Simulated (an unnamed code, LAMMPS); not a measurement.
**An extra electron or hole in a frame of liquid mixture of methyl acetate and ethanol from 300 K (83 atoms)**

Does an extra electron or hole in a frame of liquid mixture of methyl acetate and ethanol from 300 K (83 atoms) stay spread out, or do the atoms trap it?

Method: Kohn-Sham DFT, PBE+D4, PAW (set soft_2), plane waves, in the unnamed code.

### Step 1. Starting point

The cell holds 83 atoms: 19 C, 10 O and 54 H. Its edges and angles: a = 9.681 Å, b = 9.681 Å, c = 9.681 Å, α = 90.0°, β = 90.0°, γ = 90.0°. 1 methyl acetate, 8 ethanol placed at random, at 0.81 g/cm³; overlaps pushed apart, then 10 ps at 450 K with MMFF94 bonds, angles, torsions, charges and radii (Halgren, J. Comput. Chem. 17, 490 (1996)) in harmonic and 12-6 forms. Snapshot after 20 ps at 300 K and fixed volume.

What the set-up can't give: The network of contacts between molecules at the start is that of the classical potential that made the cell, and needn't be the one that DFT or experiment would give. Sampling is at Γ alone, for a cell whose shortest periodic width is 10 Å. The liquid is relaxed first, so the results are those of a frozen frame at zero temperature.

### Step 2. Single point at the start

The forces at the start show how far the geometry lies from a minimum of this functional.

Input file input.yaml:

```yaml
crystal:
  lattice:
    - [9.68134, 0.0, 0.0]
    - [0.0, 9.68134, 0.0]
    - [0.0, 0.0, 9.68134]
  atoms:
    - { symbol: C, position: [0.64629, 0.00433, 0.06679] }
    - { symbol: C, position: [0.69291, 0.98824, 0.91642] }
    - { symbol: O, position: [0.72972, 0.87779, 0.86591] }
    - { symbol: O, position: [0.72392, 0.11394, 0.86417] }
    - { symbol: C, position: [0.78524, 0.10787, 0.73324] }
    - { symbol: H, position: [0.72638, 0.96364, 0.13636] }
    - { symbol: H, position: [0.62265, 0.10935, 0.08354] }
    - { symbol: H, position: [0.55333, 0.94393, 0.09972] }
    - { symbol: H, position: [0.76402, 0.00656, 0.69096] }
    - { symbol: H, position: [0.73413, 0.18235, 0.67002] }
    - { symbol: H, position: [0.89912, 0.1324, 0.74155] }
    - { symbol: C, position: [0.06785, 0.39477, 0.49333] }
    - { symbol: C, position: [0.05341, 0.25533, 0.41643] }
    - { symbol: O, position: [0.06584, 0.1374, 0.50905] }
    - { symbol: H, position: [0.98427, 0.40701, 0.57336] }
    - { symbol: H, position: [0.1641, 0.38965, 0.54677] }
    - { symbol: H, position: [0.07578, 0.47965, 0.41966] }
    - { symbol: H, position: [0.95999, 0.25106, 0.35935] }
    - { symbol: H, position: [0.1402, 0.25168, 0.3416] }
    - { symbol: H, position: [0.16229, 0.1024, 0.49614] }
    - { symbol: C, position: [0.16336, 0.12188, 0.89614] }
    - { symbol: C, position: [0.31285, 0.08996, 0.93244] }
    - { symbol: O, position: [0.3675, 0.99272, 0.84011] }
    - { symbol: H, position: [0.1626, 0.15415, 0.78801] }
    - { symbol: H, position: [0.10136, 0.02783, 0.91386] }
    - { symbol: H, position: [0.12996, 0.20065, 0.96325] }
    - { symbol: H, position: [0.39154, 0.17168, 0.94765] }
    - { symbol: H, position: [0.31599, 0.03825, 0.03718] }
    - { symbol: H, position: [0.32235, 0.90855, 0.86699] }
    - { symbol: C, position: [0.37204, 0.51163, 0.97572] }
    - { symbol: C, position: [0.36502, 0.63413, 0.88851] }
    - { symbol: O, position: [0.30547, 0.7418, 0.96437] }
    - { symbol: H, position: [0.44858, 0.52573, 0.05805] }
    - { symbol: H, position: [0.26496, 0.49088, 0.02581] }
    - { symbol: H, position: [0.40163, 0.43327, 0.90884] }
    - { symbol: H, position: [0.47149, 0.65296, 0.85042] }
    - { symbol: H, position: [0.29438, 0.6146, 0.80239] }
    - { symbol: H, position: [0.22422, 0.70246, 0.00866] }
    - { symbol: C, position: [0.47864, 0.89747, 0.49909] }
    - { symbol: C, position: [0.46869, 0.05254, 0.47357] }
    - { symbol: O, position: [0.37551, 0.11606, 0.56776] }
    - { symbol: H, position: [0.55924, 0.85671, 0.43954] }
    - { symbol: H, position: [0.48717, 0.87496, 0.60661] }
    - { symbol: H, position: [0.37569, 0.84576, 0.46708] }
    - { symbol: H, position: [0.57608, 0.0945, 0.47718] }
    - { symbol: H, position: [0.43123, 0.06886, 0.36632] }
    - { symbol: H, position: [0.3893, 0.06399, 0.65293] }
    - { symbol: C, position: [0.79488, 0.44015, 0.00683] }
    - { symbol: C, position: [0.8089, 0.57799, 0.06733] }
    - { symbol: O, position: [0.88097, 0.56065, 0.1922] }
    - { symbol: H, position: [0.90259, 0.41535, 0.9677] }
    - { symbol: H, position: [0.77675, 0.36909, 0.09456] }
    - { symbol: H, position: [0.7036, 0.42852, 0.93938] }
    - { symbol: H, position: [0.86107, 0.6571, 0.99683] }
    - { symbol: H, position: [0.70298, 0.60992, 0.09561] }
    - { symbol: H, position: [0.81576, 0.51698, 0.2547] }
    - { symbol: C, position: [0.58103, 0.43077, 0.58133] }
    - { symbol: C, position: [0.63306, 0.41224, 0.44063] }
    - { symbol: O, position: [0.72373, 0.52167, 0.4199] }
    - { symbol: H, position: [0.52118, 0.34209, 0.62105] }
    - { symbol: H, position: [0.66133, 0.46741, 0.65452] }
    - { symbol: H, position: [0.51414, 0.51879, 0.59099] }
    - { symbol: H, position: [0.6749, 0.31267, 0.42931] }
    - { symbol: H, position: [0.55018, 0.42532, 0.36833] }
    - { symbol: H, position: [0.69166, 0.60281, 0.47757] }
    - { symbol: C, position: [0.04915, 0.90454, 0.22569] }
    - { symbol: C, position: [0.15943, 0.79973, 0.25508] }
    - { symbol: O, position: [0.13665, 0.67496, 0.18189] }
    - { symbol: H, position: [0.05582, 0.9988, 0.28988] }
    - { symbol: H, position: [0.03612, 0.93321, 0.11921] }
    - { symbol: H, position: [0.94874, 0.85924, 0.2477] }
    - { symbol: H, position: [0.2602, 0.84215, 0.22853] }
    - { symbol: H, position: [0.16662, 0.76467, 0.36279] }
    - { symbol: H, position: [0.04357, 0.64819, 0.20534] }
    - { symbol: C, position: [0.99616, 0.72268, 0.71492] }
    - { symbol: C, position: [0.90477, 0.75905, 0.59641] }
    - { symbol: O, position: [0.77509, 0.70699, 0.63234] }
    - { symbol: H, position: [0.96292, 0.76661, 0.80776] }
    - { symbol: H, position: [0.00011, 0.60987, 0.73468] }
    - { symbol: H, position: [0.09713, 0.75888, 0.70063] }
    - { symbol: H, position: [0.90817, 0.87092, 0.5821] }
    - { symbol: H, position: [0.95534, 0.71378, 0.50715] }
    - { symbol: H, position: [0.75515, 0.75054, 0.72496] }
kpoints:
  mp_grid: { grid: [1, 1, 1] }
hamiltonian:
  xc: pbe
  dispersion: d4
scf:
  occupations: { method: fixed }
output:
  forces: true
```

Launch:

```
$ dft run input.yaml --threads 4 --pin off --max-ram 8192MiB --backend cpu --events-out ev --progress --plain --runs-dir out
```

Numbers of over 12 decimals in the logs are rounded to 6 here.

The program printed:

```text
[...]
Pseudopotentials: kind: paw
Pseudopotential: C, paw, valence charge 4, recommended cutoff 420 eV (normal), C.paw
Pseudopotential: O, paw, valence charge 6, recommended cutoff 420 eV (normal), O.paw
Pseudopotential: H, paw, valence charge 1, recommended cutoff 420 eV (normal), H.paw
[...]
Crystal: 83 atoms, lattice volume = 907.416 Å³
Basis set: ecut = 420 eV, 17773 PW (Γ), exchange–correlation on 144×144×144 points (8 copies of the dense FFT grid, shifted against one another)
Bands: 178, of which v1, the nominal top of the filled ones, is band 95 counted from 1 (94 counted from 0)
Symmetry: 1 space group operations
Space group: P1 (ITA 1), of the structure as read, at distance tolerance 9.7e-5 Å
k-points: 1
[...]
Initial density: superposition of atomic densities (neutral atoms: chi_scale 0, normalization atom), corrected by the library's trained network
Initial wavefunctions: pseudopotential atomic-orbital guess
[...]
SCF iter   1: F=—  HF=-11306.795587 eV  |F-HF|=—  |Δ(HF+E_count)|=         —  Δρ=4.57e-3  dr2=3.11e-1  ethr=1.77e-3  ⟨swp⟩=5.0  Hψ=577  notcnv=0  defer=81
preconditioner: auto → Resta (q_TF=auto, 2.102 Å⁻¹)  ε∞=2.1  [insulator: Δε(μ)=4.801 eV  Ē_g=16.130 eV  n_scr=146 (ndim 8)  ℏωp=16.9 eV  f_vac=0.286  ε∞_Penn≈2.1]
SCF iter   2: F=—  HF=-11306.730103 eV  |F-HF|=—  |Δ(HF+E_count)|=   6.55e-2  Δρ=2.38e-3  dr2=6.62e-2  ethr=1.64e-4  ⟨swp⟩=2.0  Hψ=227  notcnv=0  defer=81
SCF iter   3: F=—  HF=-11306.727280 eV  |F-HF|=—  |Δ(HF+E_count)|=   2.82e-3  Δρ=1.69e-3  dr2=3.09e-2  ethr=3.49e-5  ⟨swp⟩=3.0  Hψ=211  notcnv=0  defer=22
automatic band count: iteration 3 solves 119 bands in place of 178: the levels show a gap, and the empty bands left out lie too high to hold charge; the band table lists the bands solved (type scf.n_extra_bands for more)
SCF iter   4: F=—  HF=-11306.722976 eV  |F-HF|=—  |Δ(HF+E_count)|=   4.30e-3  Δρ=5.55e-4  dr2=3.78e-3  ethr=1.63e-5  ⟨swp⟩=3.0  Hψ=234  notcnv=0  defer=22
SCF iter   5: F=—  HF=-11306.722670 eV  |F-HF|=—  |Δ(HF+E_count)|=   3.06e-4  Δρ=2.14e-4  dr2=4.78e-4  ethr=1.99e-6  ⟨swp⟩=2.0  Hψ=200  notcnv=0  defer=22
SCF iter   6: F=—  HF=-11306.722603 eV  |F-HF|=—  |Δ(HF+E_count)|=   6.65e-5  Δρ=8.40e-5  dr2=5.36e-5  ethr=2.52e-7  ⟨swp⟩=2.0  Hψ=199  notcnv=0  defer=22
SCF iter   7: F=—  HF=-11306.723320 eV  |F-HF|=—  |Δ(HF+E_count)|=   7.17e-4  Δρ=2.36e-5  dr2=4.53e-6  ethr=2.82e-8  ⟨swp⟩=2.0  Hψ=196  notcnv=0  defer=22
SCF iter   8: F=—  HF=-11306.723321 eV  |F-HF|=—  |Δ(HF+E_count)|=   8.91e-7  Δρ=7.40e-6  dr2=4.40e-7  ethr=2.38e-9  ⟨swp⟩=2.0  Hψ=192  notcnv=0  defer=22
SCF iter   9: F=-11306.723321 eV  HF=-11306.723321 eV  |F-HF|=2.11e-8  |Δ(HF+E_count)|=   2.55e-8  Δρ=3.14e-6  dr2=7.62e-8  ethr=5.26e-11  ⟨swp⟩=5.0  Hψ=471  notcnv=0
SCF 1 converged in 9 iterations: F = -11306.723321 eV  dr2 = 7.62e-8
[...]
SCF converged after 9 iterations
Free energy (F): -11306.723321 eV
Harris-Foulkes:  -11306.723321 eV  (|F-HF|=2.11e-8)
Internal energy: -11306.723321 eV  (E = F + TS)
E sigma→0 (E₀):  -11306.723321 eV
Fermi energy:    -1.991065 eV
--- Per-component energies (eV) ---
[...]
Σ components = -11306.723321   (vs F -11306.723321, Δ=0.00e0)
--- Forces (eV/Å), atoms counted from 1 ---
  atom   1  C     -0.74504484    -1.63635113    -0.37152652
  atom   2  C      1.03484639    -0.53457995     1.92184799
  atom   3  O     -0.75663671     0.38692659    -0.06859631
  atom   4  O     -0.93277051    -0.50323374     0.82973574
[...]
atom  83  H     -0.05430629    -0.40020381    -1.17707887
  max |Σ_I F_I| component: 1.50e-4 eV/Å
```

It took 5.3 s on 4 threads of Intel Xeon Platinum 8259CL at 2.50GHz (Skylake/Cascade Lake), shared host; peak memory 0.9 GiB.

The r.m.s. force at the start is 0.80 eV/Å.

### Step 3. Relaxation

The atoms are relaxed in the fixed cell, aiming at the force tolerance of the input.

Input file input.yaml:

```yaml
crystal:
  lattice:
    - [9.68134, 0.0, 0.0]
    - [0.0, 9.68134, 0.0]
    - [0.0, 0.0, 9.68134]
  atoms:
    [... the 83 atom lines of step 2 ...]
kpoints:
  mp_grid: { grid: [1, 1, 1] }
hamiltonian:
  xc: pbe
  dispersion: d4
scf:
  occupations: { method: fixed }
output:
  forces: true
relax:
  f_tol: 0.06
  max_steps: 150
```

The program printed:

```text
[...]
Crystal: 83 atoms, lattice volume = 907.416 Å³
Basis set: ecut = 420 eV, 17773 PW (Γ), exchange–correlation on 144×144×144 points (8 copies of the dense FFT grid, shifted against one another)
Bands: 178, of which v1, the nominal top of the filled ones, is band 95 counted from 1 (94 counted from 0)
Symmetry: 1 space group operations
[...]
k-points: 1
[...]
SCF iter   1: F=—  HF=-11306.795587 eV  |F-HF|=—  |Δ(HF+E_count)|=         —  Δρ=4.57e-3  dr2=3.11e-1  ethr=1.77e-3  ⟨swp⟩=5.0  Hψ=577  notcnv=0  defer=81
[...]
SCF iter   6: F=-11306.723305 eV  HF=-11306.723325 eV  |F-HF|=1.98e-5  |Δ(HF+E_count)|=   6.74e-5  Δρ=8.35e-5  dr2=5.33e-5  ethr=4.74e-8  ⟨swp⟩=3.0  Hψ=472  notcnv=0
SCF 1 converged in 6 iterations: F = -11306.723305 eV  dr2 = 5.33e-5
[...]
relax step   1: F+E_penalty+E_count = -11306.72330479 eV  Δ(F+E_penalty+E_count) = +0.000e0 eV  max|allowed force component| = 3.186e0 eV/Å  Δτ_max = 0.0000 Å  (6 SCF iters, dr2 threshold 9.00e-5 eV, accepted)
[... from here on, the SCF cycles and remarks between the steps are left out ...]
relax step   2: F+E_penalty+E_count = -11309.55810470 eV  Δ(F+E_penalty+E_count) = -2.835e0 eV  max|allowed force component| = 1.268e0 eV/Å  Δτ_max = 0.1926 Å  (6 SCF iters, dr2 threshold 1.00e-4 eV, accepted)
relax step   3: F+E_penalty+E_count = -11310.08876917 eV  Δ(F+E_penalty+E_count) = -5.307e-1 eV  max|allowed force component| = 6.764e-1 eV/Å  Δτ_max = 0.2000 Å  (7 SCF iters, dr2 threshold 1.00e-4 eV, accepted)
relax step   4: F+E_penalty+E_count = -11310.33748117 eV  Δ(F+E_penalty+E_count) = -2.487e-1 eV  max|allowed force component| = 6.374e-1 eV/Å  Δτ_max = 0.1941 Å  (7 SCF iters, dr2 threshold 7.25e-5 eV, accepted)
relax step   5: F+E_penalty+E_count = -11310.40797003 eV  Δ(F+E_penalty+E_count) = -7.049e-2 eV  max|allowed force component| = 2.533e-1 eV/Å  Δτ_max = 0.1562 Å  (6 SCF iters, dr2 threshold 1.00e-4 eV, accepted)
relax step   6: F+E_penalty+E_count = -11310.45205944 eV  Δ(F+E_penalty+E_count) = -4.409e-2 eV  max|allowed force component| = 1.824e-1 eV/Å  Δτ_max = 0.1950 Å  (8 SCF iters, dr2 threshold 1.01e-5 eV, accepted)
relax step   7: F+E_penalty+E_count = -11310.47291333 eV  Δ(F+E_penalty+E_count) = -2.085e-2 eV  max|allowed force component| = 1.974e-1 eV/Å  Δτ_max = 0.1389 Å  (8 SCF iters, dr2 threshold 5.26e-6 eV, accepted)
relax step   8: F+E_penalty+E_count = -11310.48346926 eV  Δ(F+E_penalty+E_count) = -1.056e-2 eV  max|allowed force component| = 3.407e-1 eV/Å  Δτ_max = 0.1481 Å  (7 SCF iters, dr2 threshold 2.02e-5 eV, accepted)
relax step   9: F+E_penalty+E_count = -11310.49935036 eV  Δ(F+E_penalty+E_count) = -1.588e-2 eV  max|allowed force component| = 2.998e-1 eV/Å  Δτ_max = 0.0981 Å  (6 SCF iters, dr2 threshold 1.00e-4 eV, accepted)
relax step  10: F+E_penalty+E_count = -11310.51335206 eV  Δ(F+E_penalty+E_count) = -1.400e-2 eV  max|allowed force component| = 1.297e-1 eV/Å  Δτ_max = 0.0818 Å  (5 SCF iters, dr2 threshold 6.96e-5 eV, accepted)
relax step  11: F+E_penalty+E_count = -11310.52961044 eV  Δ(F+E_penalty+E_count) = -1.626e-2 eV  max|allowed force component| = 9.800e-2 eV/Å  Δτ_max = 0.1801 Å  (9 SCF iters, accepted)
relax step  12: F+E_penalty+E_count = -11310.53937165 eV  Δ(F+E_penalty+E_count) = -9.761e-3 eV  max|allowed force component| = 1.666e-1 eV/Å  Δτ_max = 0.1960 Å  (9 SCF iters, accepted)
relax step  13: F+E_penalty+E_count = -11310.54999387 eV  Δ(F+E_penalty+E_count) = -1.062e-2 eV  max|allowed force component| = 1.169e-1 eV/Å  Δτ_max = 0.0607 Å  (6 SCF iters, dr2 threshold 1.58e-5 eV, accepted)
relax step  14: F+E_penalty+E_count = -11310.57198250 eV  Δ(F+E_penalty+E_count) = -2.199e-2 eV  max|allowed force component| = 1.304e-1 eV/Å  Δτ_max = 0.1952 Å  (7 SCF iters, dr2 threshold 6.72e-6 eV, accepted)
relax step  15: F+E_penalty+E_count = -11310.57909852 eV  Δ(F+E_penalty+E_count) = -7.116e-3 eV  max|allowed force component| = 3.554e-1 eV/Å  Δτ_max = 0.1963 Å  (7 SCF iters, dr2 threshold 8.37e-6 eV, accepted)
relax step  16: F+E_penalty+E_count = -11310.58600062 eV  Δ(F+E_penalty+E_count) = -6.902e-3 eV  max|allowed force component| = 3.153e-1 eV/Å  Δτ_max = 0.0700 Å  (5 SCF iters, dr2 threshold 1.00e-4 eV, accepted)
relax step  17: F+E_penalty+E_count = -11310.59593014 eV  Δ(F+E_penalty+E_count) = -9.930e-3 eV  max|allowed force component| = 1.274e-1 eV/Å  Δτ_max = 0.0293 Å  (5 SCF iters, dr2 threshold 7.83e-5 eV, accepted)
relax step  18: F+E_penalty+E_count = -11310.51831266 eV  Δ(F+E_penalty+E_count) = +7.762e-2 eV  max|allowed force component| = 1.323e0 eV/Å  Δτ_max = 0.1256 Å  (9 SCF iters, rejected (line search))
relax step  19: F+E_penalty+E_count = -11310.60199746 eV  Δ(F+E_penalty+E_count) = -6.067e-3 eV  max|allowed force component| = 6.544e-2 eV/Å  Δτ_max = 0.0628 Å  (9 SCF iters, accepted)
relax step  20: F+E_penalty+E_count = -11310.60862080 eV  Δ(F+E_penalty+E_count) = -6.623e-3 eV  max|allowed force component| = 6.980e-2 eV/Å  Δτ_max = 0.0979 Å  (9 SCF iters, accepted)
relax step  21: F+E_penalty+E_count = -11310.61506327 eV  Δ(F+E_penalty+E_count) = -6.442e-3 eV  max|allowed force component| = 1.372e-1 eV/Å  Δτ_max = 0.1462 Å  (9 SCF iters, accepted)
relax step  22: F+E_penalty+E_count = -11310.62048714 eV  Δ(F+E_penalty+E_count) = -5.424e-3 eV  max|allowed force component| = 1.599e-1 eV/Å  Δτ_max = 0.1103 Å  (7 SCF iters, dr2 threshold 1.88e-5 eV, accepted)
relax step  23: F+E_penalty+E_count = -11310.62792657 eV  Δ(F+E_penalty+E_count) = -7.439e-3 eV  max|allowed force component| = 1.805e-1 eV/Å  Δτ_max = 0.1941 Å  (7 SCF iters, dr2 threshold 2.56e-5 eV, accepted)
relax step  24: F+E_penalty+E_count = -11310.63544046 eV  Δ(F+E_penalty+E_count) = -7.514e-3 eV  max|allowed force component| = 1.768e-1 eV/Å  Δτ_max = 0.0752 Å  (5 SCF iters, dr2 threshold 3.26e-5 eV, accepted)
relax step  25: F+E_penalty+E_count = -11310.64377195 eV  Δ(F+E_penalty+E_count) = -8.331e-3 eV  max|allowed force component| = 2.021e-1 eV/Å  Δτ_max = 0.1507 Å  (6 SCF iters, dr2 threshold 3.00e-5 eV, accepted)
relax step  26: F+E_penalty+E_count = -11310.64974701 eV  Δ(F+E_penalty+E_count) = -5.975e-3 eV  max|allowed force component| = 2.131e-1 eV/Å  Δτ_max = 0.1157 Å  (6 SCF iters, dr2 threshold 3.92e-5 eV, accepted)
relax step  27: F+E_penalty+E_count = -11310.65457168 eV  Δ(F+E_penalty+E_count) = -4.825e-3 eV  max|allowed force component| = 1.833e-1 eV/Å  Δτ_max = 0.0640 Å  (5 SCF iters, dr2 threshold 4.54e-5 eV, accepted)
relax step  28: F+E_penalty+E_count = -11310.66051831 eV  Δ(F+E_penalty+E_count) = -5.947e-3 eV  max|allowed force component| = 9.613e-2 eV/Å  Δτ_max = 0.0601 Å  (6 SCF iters, dr2 threshold 2.49e-5 eV, accepted)
relax step  29: F+E_penalty+E_count = -11310.66528707 eV  Δ(F+E_penalty+E_count) = -4.769e-3 eV  max|allowed force component| = 4.273e-2 eV/Å  Δτ_max = 0.0793 Å  (9 SCF iters, accepted)
relax step  30: F+E_penalty+E_count = -11310.66959432 eV  Δ(F+E_penalty+E_count) = -4.307e-3 eV  max|allowed force component| = 8.604e-2 eV/Å  Δτ_max = 0.1574 Å  (10 SCF iters, accepted)
relax step  31: F+E_penalty+E_count = -11310.67163361 eV  Δ(F+E_penalty+E_count) = -2.039e-3 eV  max|allowed force component| = 7.617e-2 eV/Å  Δτ_max = 0.0266 Å  (8 SCF iters, accepted)
relax step  32: F+E_penalty+E_count = -11310.67527504 eV  Δ(F+E_penalty+E_count) = -3.641e-3 eV  max|allowed force component| = 5.867e-2 eV/Å  Δτ_max = 0.1118 Å  (7 SCF iters, dr2 threshold 4.55e-6 eV, accepted)
relax step  33: F+E_penalty+E_count = -11310.67527545 eV  Δ(F+E_penalty+E_count) = -4.144e-7 eV  max|allowed force component| = 5.865e-2 eV/Å  Δτ_max = 0.0000 Å  (4 SCF iters, accepted)
relax step  34: F+E_penalty+E_count = -11310.67668523 eV  Δ(F+E_penalty+E_count) = -1.410e-3 eV  max|allowed force component| = 5.476e-2 eV/Å  Δτ_max = 0.1061 Å  (9 SCF iters, accepted)
relax step  35: F+E_penalty+E_count = -11310.67744491 eV  Δ(F+E_penalty+E_count) = -7.597e-4 eV  max|allowed force component| = 1.091e-1 eV/Å  Δτ_max = 0.0722 Å  (9 SCF iters, accepted)
relax step  36: F+E_penalty+E_count = -11310.67872842 eV  Δ(F+E_penalty+E_count) = -1.284e-3 eV  max|allowed force component| = 4.889e-2 eV/Å  Δτ_max = 0.0228 Å  (5 SCF iters, dr2 threshold 1.04e-5 eV, accepted)
relax step  37: F+E_penalty+E_count = -11310.67872892 eV  Δ(F+E_penalty+E_count) = -4.946e-7 eV  max|allowed force component| = 4.890e-2 eV/Å  Δτ_max = 0.0000 Å  (4 SCF iters, accepted)
SCF converged after 4 iterations
Free energy (F): -11310.678729 eV
[...]
Internal energy: -11310.678729 eV  (E = F + TS)
E sigma→0 (E₀):  -11310.678729 eV
Fermi energy:    -1.907164 eV
[...]
--- Forces (eV/Å), atoms counted from 1 ---
  atom   1  C      0.01125894    -0.00250564    -0.00888500
  atom   2  C     -0.00496272    -0.01307294    -0.01811036
  atom   3  O      0.00126782     0.02265629     0.02290968
  atom   4  O      0.00500077    -0.00590579    -0.01391631
  atom   5  C     -0.00265505    -0.00124907     0.01634178
  atom   6  H     -0.00311458     0.00023074     0.00019364
  atom   7  H     -0.00017920    -0.00063213     0.00030521
  atom   8  H      0.00013841     0.00267203    -0.00170270
  atom   9  H      0.00251954    -0.00098072     0.00108311
  atom  10  H     -0.00052328    -0.00438396     0.00228014
  atom  11  H     -0.00614610     0.00340639    -0.00032496
  atom  12  C     -0.01493677    -0.00640097    -0.00490145
  atom  13  C      0.00283560    -0.01596471     0.03127577
  atom  14  O      0.01719055     0.02025908    -0.01901865
[...]
atom  82  H      0.00150401     0.00450808     0.00142265
  atom  83  H     -0.00445260    -0.00622776    -0.00325731
  max |Σ_I F_I| component: 9.42e-5 eV/Å
--- Relaxed structure (37 steps of the walk, 36 accepted, 0 SCFs on fresh bases) ---
  F+E_penalty+E_count = -11310.67872892 eV   max|allowed force component| = 4.890e-2 eV/Å
  atoms:
    - { symbol: C, position: [0.635084, -0.072298, 0.026143] }
    - { symbol: C, position: [0.693106, 0.929535, 0.882521] }
    - { symbol: O, position: [0.702273, 0.827093, 0.808616] }
    - { symbol: O, position: [0.735440, 0.056077, 0.844152] }
[...]
- { symbol: H, position: [0.796966, 0.753850, 0.666766] }
```

Elapsed: 3 min, on 4 threads; peak memory 0.89 GiB.

The relaxation converged after 37 steps, 3.96 eV below its start, with a largest force component of 0.049 eV/Å.

[end of part 1 of 5]

[Logs are printed without paths, hosts, clocks, repeated set-up lines and the standing remarks that a program may print on its own settings, such as how far it seeks lower states.]

[Hosts, paths, dates, database ids (printed as entryN), source tags and the programs' standing remarks are cut or masked in the printed files.]

[The MMFF94 radii named for the starting cell were scaled by 0.96; in molecules described by MMFF94, hydrogen bound to N, O or S took a small fixed 12-6 site in their place.]
